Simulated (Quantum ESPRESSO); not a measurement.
**How Al2O3 (R-3c) screens a charge (Quantum ESPRESSO)**

Aim: the relaxed cell of Al2O3 (R-3c) and its electronic and static dielectric tensors, which screen a charged defect from its periodic copies.

Method: Quantum ESPRESSO plane-wave DFT, PBEsol, GBRV 1.5 PBEsol potentials, in Quantum ESPRESSO 7.5.

## Step 1: The structure

The structure is trigonal, space group R-3c (No. 167). The conventional cell has a = 4.805 Å, b = 4.805 Å, c = 13.116 Å, α = 90.00°, β = 90.00°, γ = 120.00°. Al has 6 O at 1.87 to 1.99 Å nearest. O has 4 Al at 1.87 to 1.99 Å nearest. Farther neighbours and most contacts between anions are not listed.

## Step 2: Relaxing cell and atoms

Linear response needs a structure at rest, so cell and atoms are relaxed first, and a last SCF run takes the basis of the final cell.

pw.in reads:

```
&CONTROL
  calculation = 'vc-relax'
  prefix = 'pwscf'
  outdir = './tmp'
  pseudo_dir = './pseudo'
  tprnfor = .true.
  tstress = .true.
  disk_io = 'low'
  nstep = 70
  forc_conv_thr = 0.00019
  etot_conv_thr = 0.0001
/
&SYSTEM
  ibrav = 0
  nat = 10
  ntyp = 2
  ecutwfc = 40
  ecutrho = 324
  nbnd = 28
  occupations = 'fixed'
/
&ELECTRONS
  conv_thr = 1d-08
  electron_maxstep = 100
  mixing_beta = 0.5
/
&IONS
  ion_dynamics = 'bfgs'
/
&CELL
  press_conv_thr = 0.3
/
ATOMIC_SPECIES
Al    26.9815 al_pbesol_v1.uspp.F.UPF
O     15.9990 o_pbesol_v1.2.uspp.F.UPF
CELL_PARAMETERS angstrom
   2.4025136000    1.3870919000    4.3720844000
  -2.4025136000    1.3870919000    4.3720844000
   0.0000000000   -2.7741838000    4.3720844000
ATOMIC_POSITIONS crystal
Al     0.6479040000    0.6479040000    0.6479040000
Al     0.8520960000    0.8520960000    0.8520960000
Al     0.1479040000    0.1479040000    0.1479040000
Al     0.3520960000    0.3520960000    0.3520960000
O      0.4438545000    0.0561455000    0.7500000000
O      0.9438545000    0.2500000000    0.5561455000
O      0.0561455000    0.7500000000    0.4438545000
O      0.7500000000    0.4438545000    0.0561455000
O      0.2500000000    0.5561455000    0.9438545000
O      0.5561455000    0.9438545000    0.2500000000
K_POINTS automatic
7 7 7 0 0 0
```

The run is started by

```bash
$ OMP_NUM_THREADS=1 mpirun -n 4 pw.x -nk 4 -in pw.in > pw.out
```

Log:

```text
[shortened: banners, details of potentials and solvers, and blank lines are left out]
     Message from routine setup:
     using ibrav=0 with symmetry is DISCOURAGED, use correct ibrav instead
     K-points division:     npool     =       4
     G-vector sticks info
     bravais-lattice index     =            0
     lattice parameter (alat)  =       9.7849  a.u.
     unit-cell volume          =     589.9395 (a.u.)^3
     number of atoms/cell      =           10
     number of atomic types    =            2
     number of electrons       =        48.00
     number of Kohn-Sham states=           28
     kinetic-energy cutoff     =      40.0000  Ry
     charge density cutoff     =     324.0000  Ry
     scf convergence threshold =      1.0E-08
     mixing beta               =       0.5000
     number of iterations used =            8  plain     mixing
     energy convergence thresh.=      1.0E-04
     force convergence thresh. =      1.9E-04
     press convergence thresh. =      3.0E-01
     Exchange-correlation= SLA  PW   PSX  PSC
                           (   1   4  10   8   0   0   0)
     nstep                     =           70
     crystal axes: (cart. coord. in units of alat)
               a(1) = (   0.463989   0.267884   0.844365 )
               a(2) = (  -0.463989   0.267884   0.844365 )
               a(3) = (   0.000000  -0.535768   0.844365 )
     PseudoPot. # 1 for Al read from file:
     al_pbesol_v1.uspp.F.UPF
     Pseudo is Ultrasoft + core correction, Zval =  3.0
[...]
PseudoPot. # 2 for O  read from file:
     o_pbesol_v1.2.uspp.F.UPF
     Pseudo is Ultrasoft + core correction, Zval =  6.0
[...]
atomic species   valence    mass     pseudopotential
     Al                3.00    26.98150     Al( 1.00)
     O                 6.00    15.99900     O ( 1.00)
     12 Sym. Ops., with inversion, found ( 6 have fractional translation)
     site n.     atom                  positions (alat units)
         1        Al     tau(   1) = (  -0.0000000   0.0000000   1.6412026  )
         2        Al     tau(   2) = (  -0.0000000  -0.0000000   2.1584403  )
[...]
number of k points=    44
                       cart. coord. in units 2pi/alat
        k(    1) = (   0.0000000   0.0000000   0.0000000), wk =   0.0058309
        k(    2) = (   0.0000000  -0.1777599   0.0563963), wk =   0.0349854
[...]
Dense  grid:    57941 G-vectors     FFT dimensions: (  60,  60,  60)
     Smooth grid:    20181 G-vectors     FFT dimensions: (  40,  40,  40)
     starting charge      47.9906, renormalised to      48.0000
     Self-consistent Calculation
     iteration #  1     ecut=    40.00 Ry     beta= 0.50
     total energy              =    -220.84371465 Ry
     estimated scf accuracy    <       1.88298080 Ry
     iteration #  2     ecut=    40.00 Ry     beta= 0.50
[...]
total energy              =    -221.40784309 Ry
     estimated scf accuracy    <       0.00000007 Ry
     iteration #  9     ecut=    40.00 Ry     beta= 0.50
[...]
k = 0.0000 0.0000 0.0000 (  2519 PWs)   bands (ev):
   -11.7541  -9.4666  -9.1835  -9.1835  -8.8414  -8.8414   0.4004   1.3761
     1.7541   1.7541   2.8622   3.0005   3.0005   3.9835   4.3017   5.8683
[...]
k = 0.0000-0.1778 0.0564 (  2516 PWs)   bands (ev):
   -11.6505  -9.5079  -9.2533  -9.2036  -8.8949  -8.8495   0.5146   1.1601
     1.6177   2.2546   2.3869   2.9279   3.7105   4.4072   4.5292   5.4723
[...]
[... the bands of further k-points are left out ...]
     highest occupied, lowest unoccupied level (ev):     7.2362   13.0207
!    total energy              =    -221.40784311 Ry
     estimated scf accuracy    <          9.9E-09 Ry
[...]
convergence has been achieved in   9 iterations
     Forces acting on atoms (cartesian axes, Ry/au):
[...]
number of bfgs steps    =   0
     enthalpy           new  =    -221.4078431142 Ry
     new trust radius        =       0.0342811775 bohr
[...]
new unit-cell volume =    577.91810 a.u.^3 (    85.63863 Ang^3 )
[...]
CELL_PARAMETERS (angstrom)
   2.386344348   1.377756578   4.341230467
  -2.386344348   1.377756578   4.341230467
[...]
ATOMIC_POSITIONS (crystal)
Al               0.6479098863        0.6479098863        0.6479098863
Al               0.8520901137        0.8520901137        0.8520901137
[...]
Self-consistent Calculation
[...]
k = 0.0000 0.0000 0.0000 (  2519 PWs)   bands (ev):
[...]
k =-0.0000-0.1787 0.0568 (  2516 PWs)   bands (ev):
[...]
[... the bands of further k-points are left out ...]
     highest occupied, lowest unoccupied level (ev):     7.4545   13.4445
!    total energy              =    -221.40925399 Ry
[...]
convergence has been achieved in   6 iterations
     Forces acting on atoms (cartesian axes, Ry/au):
[...]
Total force =     0.000788     Total SCF correction =     0.000001
          total   stress  (Ry/bohr**3)                   (kbar)     P=       -0.06
[...]
number of scf cycles    =   3
     number of bfgs steps    =   2
     enthalpy           old  =    -221.4091888328 Ry
     enthalpy           new  =    -221.4092539883 Ry
     CASE: enthalpy          _new < enthalpy          _old
     new trust radius        =       0.0007649177 bohr
[...]
new unit-cell volume =    579.96265 a.u.^3 (    85.94160 Ang^3 )
[...]
CELL_PARAMETERS (angstrom)
[...]
ATOMIC_POSITIONS (crystal)
[...]
Self-consistent Calculation
[...]
k = 0.0000 0.0000 0.0000 (  2519 PWs)   bands (ev):
[...]
k =-0.0000-0.1787 0.0568 (  2516 PWs)   bands (ev):
[...]
[... the bands of further k-points are left out ...]
     highest occupied, lowest unoccupied level (ev):     7.4565   13.4446
!    total energy              =    -221.40925556 Ry
[...]
convergence has been achieved in   4 iterations
     Forces acting on atoms (cartesian axes, Ry/au):
[...]
Total force =     0.000267     Total SCF correction =     0.000003
          total   stress  (Ry/bohr**3)                   (kbar)     P=        0.01
[...]
bfgs converged in   5 scf cycles and   4 bfgs steps
[...]
End of BFGS Geometry Optimization
     Final enthalpy           =    -221.4092555627 Ry
[...]
new unit-cell volume =    579.94086 a.u.^3 (    85.93837 Ang^3 )
[...]
CELL_PARAMETERS (angstrom)
[...]
ATOMIC_POSITIONS (crystal)
[...]
Self-consistent Calculation
[...]
c_bands:  1 eigenvalues not converged
[...]
End of self-consistent calculation
          k = 0.0000 0.0000 0.0000 (  2483 PWs)   bands (ev):
   -11.6709  -9.3122  -9.0239  -9.0239  -8.6701  -8.6701   0.5304   1.5100
     1.8783   1.8783   2.9967   3.1199   3.1199   4.1331   4.5001   6.0727
[...]
k =-0.0000-0.1787 0.0568 (  2474 PWs)   bands (ev):
   -11.5649  -9.3582  -9.0938  -9.0446  -8.7253  -8.6784   0.6459   1.2906
     1.7431   2.3860   2.5077   3.0510   3.8489   4.5631   4.7260   5.6685
[...]
[... the bands of further k-points are left out ...]
     highest occupied, lowest unoccupied level (ev):     7.4565   13.4446
!    total energy              =    -221.40922418 Ry
[...]
The total energy is the sum of the following terms:
     one-electron contribution =     -38.15583526 Ry
     hartree contribution      =      53.96013334 Ry
     xc contribution           =     -61.67295458 Ry
     ewald contribution        =    -175.54056768 Ry
     convergence has been achieved in  10 iterations
     Forces acting on atoms (cartesian axes, Ry/au):
     atom    1 type  1   force =    -0.00000000   -0.00000000   -0.00012797
     atom    2 type  1   force =     0.00000000    0.00000000    0.00012797
[...]
Total force =     0.000267     Total SCF correction =     0.000002
          total   stress  (Ry/bohr**3)                   (kbar)     P=       -0.18
  -0.00000146  -0.00000000  -0.00000000           -0.21       -0.00       -0.00
   0.00000000  -0.00000146  -0.00000000            0.00       -0.21       -0.00
[...]
JOB DONE.
```

The job ended after 89 s (4 MPI ranks of Arm Neoverse V1, shared host; peak memory 0.47 GiB; 6 min of CPU time).

The volume goes from 87.42 to 85.94 Å³, a change of -1.7 %.

## Step 3: Response to a field and to displacements

After an SCF run on the relaxed cell, ph.x solves the response to a uniform field (electronic tensor, Born charges) and to each displacement at the zone centre; dynmat.x imposes the sum rule and adds the polar modes' share, which gives the static tensor.

pw.in reads:

```
&CONTROL
  calculation = 'scf'
  prefix = 'pwscf'
  outdir = './tmp'
  pseudo_dir = './pseudo'
  tprnfor = .true.
  disk_io = 'low'
/
&SYSTEM
  ibrav = 0
  nat = 10
  ntyp = 2
  ecutwfc = 40
  ecutrho = 324
  nbnd = 28
  occupations = 'fixed'
/
&ELECTRONS
  conv_thr = 1d-08
  electron_maxstep = 100
  mixing_beta = 0.5
/
ATOMIC_SPECIES
Al    26.9815 al_pbesol_v1.uspp.F.UPF
O     15.9990 o_pbesol_v1.2.uspp.F.UPF
CELL_PARAMETERS angstrom
   2.3899906747    1.3798617858    4.3431423140
  -2.3899906747    1.3798617858    4.3431423140
   0.0000000000   -2.7597235717    4.3431423140
ATOMIC_POSITIONS crystal
Al     0.6479049687    0.6479049687    0.6479049687
Al     0.8520950313    0.8520950313    0.8520950313
Al     0.1479049687    0.1479049687    0.1479049687
Al     0.3520950313    0.3520950313    0.3520950313
O      0.4441563452    0.0558436548    0.7500000000
O      0.9441563452    0.2500000000    0.5558436548
O      0.0558436548    0.7500000000    0.4441563452
O      0.7500000000    0.4441563452    0.0558436548
O      0.2500000000    0.5558436548    0.9441563452
O      0.5558436548    0.9441563452    0.2500000000
K_POINTS automatic
6 6 6 0 0 0
```

ph.in reads:

```
dielectric tensors
&INPUTPH
  prefix = 'pwscf'
  outdir = './tmp'
  tr2_ph = 1d-15
  epsil = .true.
  trans = .true.
  fildyn = 'dyn'
  alpha_mix(1) = 0.5
/
0.0 0.0 0.0
```

dynmat.in reads:

```
&INPUT
  fildyn = 'dyn'
  asr = 'crystal'
  lperm = .true.
/
```

The run is started by

```bash
$ OMP_NUM_THREADS=1 mpirun -n 4 pw.x -nk 4 -in pw.in > pw.out
$ OMP_NUM_THREADS=1 mpirun -n 4 ph.x -nk 4 -in ph.in > ph.out
$ OMP_NUM_THREADS=1 dynmat.x -in dynmat.in > dynmat.out
```

Log:

```text
[shortened: banners, details of potentials and solvers, and blank lines are left out]
[banner, memory and clock lines left out]
     ./tmp/pwscf.save/
     IMPORTANT: XC functional enforced from input :
     Exchange-correlation= PBESOL
                           (   1   4  10   8   0   0   0)
     Any further DFT definition will be discarded
     Please, verify this is what you really want
     G-vector sticks info
     Number and degeneracy of irreps per q-point
       N         xq(1)         xq(2)         xq(3)   N irreps
       1   0.000000000   0.000000000   0.000000000      20
        1   1   1   1   1   2   2   2   2   2   1   1   1   1   1   2   2   2
   2   2
     Calculation of q =    0.0000000   0.0000000   0.0000000
     dielectric tensors
     bravais-lattice index     =            0
     lattice parameter (alat)  =       9.7241  a.u.
     unit-cell volume          =     579.9409 (a.u.)^3
     number of atoms/cell      =           10
     number of atomic types    =            2
     kinetic-energy cut-off    =      40.0000  Ry
     charge density cut-off    =     324.0000  Ry
     convergence threshold     =      1.0E-15
     beta                      =       0.5000
     number of iterations used =            4
     Exchange-correlation= PBESOL
                           (   1   4  10   8   0   0   0)
     crystal axes: (cart. coord. in units of alat)
               a(1) = (  0.4645  0.2682  0.8440 )
               a(2) = ( -0.4645  0.2682  0.8440 )
               a(3) = (  0.0000 -0.5363  0.8440 )
     Atoms inside the unit cell:
     site n.  atom      mass           positions (alat units)
        1  Al     26.9815   tau(    1) = (   -0.00000   -0.00000    1.64054  )
        2  Al     26.9815   tau(    2) = (   -0.00000   -0.00000    2.15756  )
        3  Al     26.9815   tau(    3) = (   -0.00000   -0.00000    0.37451  )
        4  Al     26.9815   tau(    4) = (    0.00000   -0.00000    0.89153  )
        5  O      15.9990   tau(    5) = (    0.18035   -0.26815    1.05503  )
        6  O      15.9990   tau(    6) = (    0.32241    0.02211    1.47704  )
        7  O      15.9990   tau(    7) = (   -0.32241   -0.02211    1.05503  )
        8  O      15.9990   tau(    8) = (    0.14205    0.29027    1.05503  )
        9  O      15.9990   tau(    9) = (   -0.14205   -0.29027    1.47704  )
       10  O      15.9990   tau(   10) = (   -0.18035    0.26815    1.47704  )
     Computing dynamical matrix for
                    q = (   0.0000000   0.0000000   0.0000000 )
     13 Sym.Ops. (with q -> -q+G )
     G cutoff =  776.0397  (  57095 G-vectors)     FFT grid: ( 60, 60, 60)
     G cutoff =  383.2295  (  19899 G-vectors)  smooth grid: ( 40, 40, 40)
     number of k points=    32
                       cart. coord. in units 2pi/alat
        k(    1) = (   0.0000000   0.0000000   0.0000000), wk =   0.0092593
[... left out ...]
     PseudoPot. # 1 for Al read from file:
     al_pbesol_v1.uspp.F.UPF
     Pseudo is Ultrasoft + core correction, Zval =  3.0
[...]
PseudoPot. # 2 for O  read from file:
     o_pbesol_v1.2.uspp.F.UPF
     Pseudo is Ultrasoft + core correction, Zval =  6.0
[...]
[... left out ...]
     Self-consistent Calculation
[... left out ...]
     Self-consistent Calculation
[... left out ...]
     Self-consistent Calculation
[... left out ...]
     Self-consistent Calculation
[... left out ...]
          Dielectric constant in cartesian axis
          (       3.304837759       0.000000000       0.000000000 )
          (       0.000000000       3.304837671       0.000000000 )
          (       0.000000000       0.000000000       3.264800960 )
[... left out ...]
     freq (    1) =      -0.093811 [THz] =      -3.129183 [cm-1]
     freq (    2) =      -0.093811 [THz] =      -3.129183 [cm-1]
     freq (    3) =       0.482012 [THz] =      16.078182 [cm-1]
     freq (    4) =       8.899168 [THz] =     296.844300 [cm-1]
     freq (    5) =      10.898078 [THz] =     363.520757 [cm-1]
     freq (    6) =      10.898078 [THz] =     363.520759 [cm-1]
     freq (    7) =      11.269706 [THz] =     375.916941 [cm-1]
     freq (    8) =      11.269707 [THz] =     375.916946 [cm-1]
     freq (    9) =      11.465325 [THz] =     382.442076 [cm-1]
     freq (   10) =      12.127243 [THz] =     404.521291 [cm-1]
     freq (   11) =      12.581730 [THz] =     419.681353 [cm-1]
     freq (   12) =      12.581731 [THz] =     419.681356 [cm-1]
     freq (   13) =      12.742758 [THz] =     425.052667 [cm-1]
     freq (   14) =      12.742758 [THz] =     425.052668 [cm-1]
     freq (   15) =      12.986691 [THz] =     433.189369 [cm-1]
     freq (   16) =      12.986691 [THz] =     433.189371 [cm-1]
     freq (   17) =      15.420519 [THz] =     514.373143 [cm-1]
     freq (   18) =      16.698308 [THz] =     556.995586 [cm-1]
     freq (   19) =      16.698308 [THz] =     556.995591 [cm-1]
     freq (   20) =      16.864319 [THz] =     562.533119 [cm-1]
     freq (   21) =      16.864319 [THz] =     562.533126 [cm-1]
     freq (   22) =      17.060825 [THz] =     569.087872 [cm-1]
     freq (   23) =      17.636173 [THz] =     588.279410 [cm-1]
     freq (   24) =      18.461069 [THz] =     615.794972 [cm-1]
     freq (   25) =      18.461069 [THz] =     615.794973 [cm-1]
     freq (   26) =      18.735135 [THz] =     624.936831 [cm-1]
     freq (   27) =      20.217825 [THz] =     674.394039 [cm-1]
     freq (   28) =      21.915322 [THz] =     731.016454 [cm-1]
     freq (   29) =      21.915322 [THz] =     731.016455 [cm-1]
     freq (   30) =      21.949938 [THz] =     732.171121 [cm-1]
[... left out ...]
     freq (   1-   2) =         -3.1  [cm-1]   --> E_u  L_3'       I
     freq (   3-   3) =         16.1  [cm-1]   --> A_2u L_2'       I
     freq (   4-   4) =        296.8  [cm-1]   --> A_2g L_2
     freq (   5-   6) =        363.5  [cm-1]   --> E_g  L_3        R
     freq (   7-   8) =        375.9  [cm-1]   --> E_u  L_3'       I
     freq (   9-   9) =        382.4  [cm-1]   --> A_2u L_2'       I
     freq (  10-  10) =        404.5  [cm-1]   --> A_1g L_1        R
     freq (  11-  12) =        419.7  [cm-1]   --> E_g  L_3        R
     freq (  13-  14) =        425.1  [cm-1]   --> E_u  L_3'       I
     freq (  15-  16) =        433.2  [cm-1]   --> E_g  L_3        R
     freq (  17-  17) =        514.4  [cm-1]   --> A_2g L_2
     freq (  18-  19) =        557.0  [cm-1]   --> E_u  L_3'       I
     freq (  20-  21) =        562.5  [cm-1]   --> E_g  L_3        R
     freq (  22-  22) =        569.1  [cm-1]   --> A_2u L_2'       I
     freq (  23-  23) =        588.3  [cm-1]   --> A_1u L_1'
     freq (  24-  25) =        615.8  [cm-1]   --> E_u  L_3'       I
     freq (  26-  26) =        624.9  [cm-1]   --> A_1g L_1        R
     freq (  27-  27) =        674.4  [cm-1]   --> A_1u L_1'
     freq (  28-  29) =        731.0  [cm-1]   --> E_g  L_3        R
     freq (  30-  30) =        732.2  [cm-1]   --> A_2g L_2
```

Wall time 19 min (4 MPI ranks); peak memory 0.66 GiB.

dynmat.x ends with

```
# mode   [cm-1]    [THz]      IR
    1     -0.00   -0.0000    0.0000
    2      0.00    0.0000    0.0000
    3      0.00    0.0000    0.0000
    4    296.84    8.8992    0.0000
    5    363.52   10.8981    0.0000
    6    363.52   10.8981    0.0000
    7    375.91   11.2695    1.4717
    8    375.91   11.2695    1.4717
    9    382.46   11.4659   39.1406
   10    404.52   12.1272    0.0000
   11    419.68   12.5817    0.0000
   12    419.68   12.5817    0.0000
   13    425.04   12.7423   19.2978
   14    425.04   12.7423   19.2978
   15    433.19   12.9867    0.0000
   16    433.19   12.9867    0.0000
   17    514.37   15.4205    0.0000
   18    557.04   16.6997   40.4570
   19    557.04   16.6997   40.4570
   20    562.53   16.8643    0.0000
   21    562.53   16.8643    0.0000
   22    569.05   17.0597   25.3246
   23    588.28   17.6362    0.0000
   24    615.78   18.4607    3.9360
   25    615.78   18.4607    3.9360
   26    624.94   18.7351    0.0000
   27    674.39   20.2178    0.0000
   28    731.02   21.9153    0.0000
   29    731.02   21.9153    0.0000
   30    732.17   21.9499    0.0000

Electronic dielectric permittivity tensor (relative, adimensional)
         3.304838    0.000000    0.000000
         0.000000    3.304838    0.000000
         0.000000    0.000000    3.264801

 ... with zone-center polar mode contributions
         9.707772    0.000000    0.000000
         0.000000    9.707771   -0.000000
         0.000000   -0.000000   11.846511
```

Electronic dielectric tensor:

```
3.30 0.00 0.00
0.00 3.30 0.00
0.00 0.00 3.26
```

Static dielectric tensor:

```
 9.71  0.00  0.00
 0.00  9.71  0.00
 0.00  0.00 11.85
```

Optical modes at the zone centre without the long-range field (cm⁻¹): 297, 364, 364, 376, 376, 382, 405, 420, 420, 425, 425, 433, 433, 514, 557, 557, 563, 563, 569, 588, 616, 616, 625, 674, 731, 731, 732.

## Step 4: Summary of results

```
electronic dielectric constant, mean              : 3.29
static dielectric constant, mean                  : 10.42
lowest optical mode                               : 297 cm⁻¹
highest optical mode without the long-range field : 732 cm⁻¹
```

The electrons alone screen by 3.29 on average and the ions raise this to 10.42, so the ions give 68 % of the static constant. The static tensor is anisotropic, from 9.71 to 11.85. All optical modes are real, so the cell is stable against zone-centre distortions; other wavevectors weren't tested. A semilocal functional tends to give too large an electronic constant, the mesh wasn't converged for it, and all is harmonic and at 0 K.

[Logs are printed without paths, hosts, clocks, repeated set-up lines and the standing remarks that a program may print on its own settings, such as how far it seeks lower states.]

[Hosts, paths, dates, database ids (printed as entryN), source tags and the programs' standing remarks are cut or masked in the printed files.]
